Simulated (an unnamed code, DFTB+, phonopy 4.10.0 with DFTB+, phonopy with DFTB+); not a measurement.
# LiPb (Pm-3m): cheap methods against DFT phonons, part 2 of 2

What does a cheap method lose on the vibrations of LiPb (Pm-3m)?

unnamed code; DFT PBEsol, scalar-relativistic, plane waves, PAW (first level; the others are named where they enter).

So far. Step 8 (Side by side: unnamed-code PBEsol and DFTB+ GFN1-xTB): The largest difference on the solved modes is 58.2 cm⁻¹, 22 % of the first level's highest frequency, between 31 and 27i cm⁻¹ as paired by rank.

The database entry behind the starting cell is an old determination (1941), so it need not match the best structure at ambient conditions.

**11. From forces to phonons, DFTB+ GFN1-xTB (own cell) (continued)**

The phonon density of states has structure finer than the step of the table below, so its rows give means over 10 cm⁻¹, whole bins alone (the curve runs from -54.1 to 206 cm⁻¹). Peaks (cm⁻¹: height): Li 149.1: 0.0403, 160.6: 0.0475, 185.2: 0.0592; Pb -37.7: 0.0740, 32.8: 0.0888.

Phonopy on the run's constants, 15x15x15 mesh, Gaussian sigma 2.0 cm-1. Phonon density of states against wavenumber; means over each step; values in 1/cm⁻¹/cell:

```csv
wavenumber (cm⁻¹),Li,Pb
-40,0.00247,0.0550
-30,0.00166,0.0416
-20,9.3e-4,0.0265
-10,6.5e-4,0.0191
0,1.6e-4,0.00458
10,5.3e-4,0.0162
20,7.1e-4,0.0271
30,7.9e-4,0.0679
40,1.5e-4,0.0318
50,0,5.8e-5
60,0,0
70,0,0
80,1.4e-6,0
90,0.00159,2.4e-6
100,0.00704,5.1e-5
110,0.0142,1.9e-4
120,0.0228,4.1e-4
130,0.0240,6.5e-4
140,0.0258,7.3e-4
150,0.0327,9.1e-4
160,0.0376,0.00119
170,0.0420,0.00152
180,0.0520,0.00172
190,0.0321,7.6e-4
200,6.7e-5,8.0e-7
```

The thermal lines of the log leave the imaginary modes out and are not taken as results.

The top of the spectrum, reached at another wavevector, goes from 265 cm⁻¹ in the first level to 191 cm⁻¹, in a cell 19.0 % larger, which alone would push it that way. An imaginary mode of 44i cm⁻¹ appears.

**12. Side by side: unnamed-code PBEsol and DFTB+ GFN1-xTB (own cell)**

Modes are paired by rank here, not by symmetry.

Worked out from the results:

- root-mean-square difference: 81.92 cm⁻¹
- largest difference: 142.4 cm⁻¹
- root-mean-square difference on the path: 78.4 cm⁻¹
- largest difference on the path: 169.8 cm⁻¹

The 12 of 21 modes that differ most. Frequencies side by side:

```csv
q (reciprocal lattice),mode,unnamed-code PBEsol (cm⁻¹),DFTB+ GFN1-xTB (own cell) (cm⁻¹)
0 0 0,4,256.5,167.2
0 0 0,5,256.5,167.2
0 0 0,6,256.5,167.2
0 0 0.3333,4,240.6,132.3
0 0 0.3333,5,240.6,132.3
0 0.3333 0.3333,4,250.5,108.1
0 0.3333 0.3333,5,250.9,170
0 0.3333 0.3333,6,264.1,182.7
0.3333 0.3333 0.3333,1,61.1,-16.31
0.3333 0.3333 0.3333,4,242.2,157.8
0.3333 0.3333 0.3333,5,242.2,157.8
0.3333 0.3333 0.3333,6,264.1,169.6
```

Lines: unnamed-code PBEsol. The phonon branches at the labelled points (cm⁻¹):

```csv
point,branch 1,branch 2,branch 3,branch 4,branch 5,branch 6
Γ,0,0,0,256,256,256
halfway,34,34,49,246,246,259
X,50,50,71,235,235,262
halfway,47,52,57,248,250,262
M,44,44,54,260,264,264
halfway,16,44,67,245,247,263
Γ,0,0,0,256,256,256
halfway,42,42,66,249,249,259
R,81,81,81,236,236,236
halfway,51,60,63,232,257,265
X,50,50,71,235,235,262
R,81,81,81,236,236,236
halfway,61,61,69,248,251,251
M,44,44,54,260,264,264
```

The same for DFTB+ GFN1-xTB (own cell):

```csv
point,branch 1,branch 2,branch 3,branch 4,branch 5,branch 6
Γ,0,0,0,167,167,167
X,-16,35,35,116,116,191
M,-44,-44,41,90,188,188
Γ,0,0,0,167,167,167
R,35,35,35,163,163,163
X,-16,35,35,116,116,191
R,35,35,35,163,163,163
M,-44,-44,41,90,188,188
```

Differences on the mesh leave out the acoustic modes at Γ and count each listed wavevector once.

The largest difference on the solved modes is 142.4 cm⁻¹, 54 % of the first level's highest frequency, between 251 and 108 cm⁻¹ as paired by rank.

**13. The level's own cell, DFTB+ GFN2-xTB**

A level has its own equilibrium cell, which is sought here; levels that aren't relaxed below take the first one's cell. Extended tight binding keeps a minimal basis and fitted matrix elements, to save cost against DFT; its parameters were fitted to molecules.

This step: GFN2-xTB tight binding, periodic (DFTB+ 25.1).

Contents of relax.py:

```python
import os
import numpy as np
from ase.io import read, write
from ase.units import Rydberg
from ase.calculators.dftb import Dftb
from ase.constraints import FixSymmetry
from ase.optimize import BFGS
from ase.filters import FrechetCellFilter

def calculator(label):
    return Dftb(label=label, directory=label, kpts={'size': (12, 12, 12), 'gamma': True}, Hamiltonian_='xTB', Hamiltonian_Method='GFN2-xTB', Hamiltonian_SCCTolerance=1e-8, Hamiltonian_MaxSCCIterations=200, Hamiltonian_Filling='Fermi { Temperature [K] = 1160 }', Hamiltonian_Mixer='Broyden { MixingParameter = 0.1 }')

atoms = read('POSCAR')
atoms.set_constraint(FixSymmetry(atoms))
atoms.calc = calculator('relax')
opt = BFGS(FrechetCellFilter(atoms), trajectory='relax.traj')
if not opt.run(fmax=0.002, steps=60):
    raise RuntimeError('relaxation not converged')
print('cell', atoms.cell.cellpar().round(4), 'volume per atom', round(atoms.get_volume() / len(atoms), 4))
atoms.set_constraint()
if not os.environ.get('OMPI_COMM_WORLD_RANK', '0').strip('0'):
    write('POSCAR_relaxed', atoms, format='vasp', direct=True, parallel=False)
```

Contents of POSCAR:

```
Li Pb
 1.0000000000000000
     3.5150464433102764    0.0000000000000000    0.0000000000000000
     0.0000000000000000    3.5150464433102764    0.0000000000000000
     0.0000000000000000    0.0000000000000000    3.5150464433102764
 Li  Pb 
   1   1
Direct
  0.5000000000000000  0.5000000000000000  0.5000000000000000
  0.0000000000000000 -0.0000000000000000  0.0000000000000000
```

Run with:

```sh
OMP_NUM_THREADS=2 python relax.py
```

The run was cut off at its time limit.

The time allotted to this level ran out, so this level gives no phonons.

**14. All levels side by side**

Results are set side by side.

No LO-TO term in any row. Ladder, by row:

```csv
level,volume (Å³/atom),highest (cm⁻¹),mean of the real modes (cm⁻¹),"deepest imaginary point, path included (cm⁻¹; 0: none)",zero-point energy (eV/cell),CPU time (s)
unnamed-code PBEsol,21.71,265.2,151.7,-10.3,–,321.6
DFTB+ GFN1-xTB,21.71,319.2,166.8,-34.2,–,–
DFTB+ GFN1-xTB (own cell),25.83,191,113.3,-44,–,–
```

The highest mode spans 191.0 to 319.2 cm⁻¹ over the rows.

**15. What came out**

```
space group after relaxation                                                     : Pm-3m
volume per atom                                                                  : 21.7 Å³
highest optical zone-centre mode (no LO-TO term) (first level)                   : 256.5 cm⁻¹
lowest mode on the q mesh (acoustic ones at the zone centre apart) (first level) : 31.2 cm⁻¹
highest frequency, unnamed-code PBEsol                                                 : 265.2 cm⁻¹
highest frequency, DFTB+ GFN1-xTB                                                : 319.2 cm⁻¹
highest frequency, DFTB+ GFN1-xTB (own cell)                                     : 191 cm⁻¹
```

In the first level's cell, DFTB+ GFN1-xTB misses unnamed-code PBEsol by 8.6 % of its highest frequency (root mean square). Each in its own relaxed cell, DFTB+ GFN1-xTB misses unnamed-code PBEsol by 31 % of its highest frequency (root mean square). With unnamed-code PBEsol, LiPb is stable on the wavevectors solved, and its spectrum reaches 265 cm⁻¹. Imaginary modes count as negative numbers here; near zero a small change of the force constants moves a frequency far, so these shares overstate differences in soft modes and another measure could rank the levels otherwise. Where modes are paired by rank, a crossing of modes can hide larger changes than these shares show. No phonons were obtained from DFTB+ GFN2-xTB. Fitted and semiempirical models are trusted only near the systems that they were fitted to. These are harmonic frequencies at zero temperature: anharmonic shifts and linewidths and thermal expansion are left out. Spin-orbit coupling is left out, which can matter for the heavy elements here. In a metal the frequencies hang on the k mesh and the smearing, most of all near Kohn anomalies.

[Host names and launcher messages were left out of these logs when they were recorded.]

[Logs are printed without paths, hosts, clocks, repeated set-up lines and the standing remarks that a program may print on its own settings, such as how far it seeks lower states.]

[Hosts, paths, dates, database ids (printed as entryN), source tags and the programs' standing remarks are cut or masked in the printed files.]
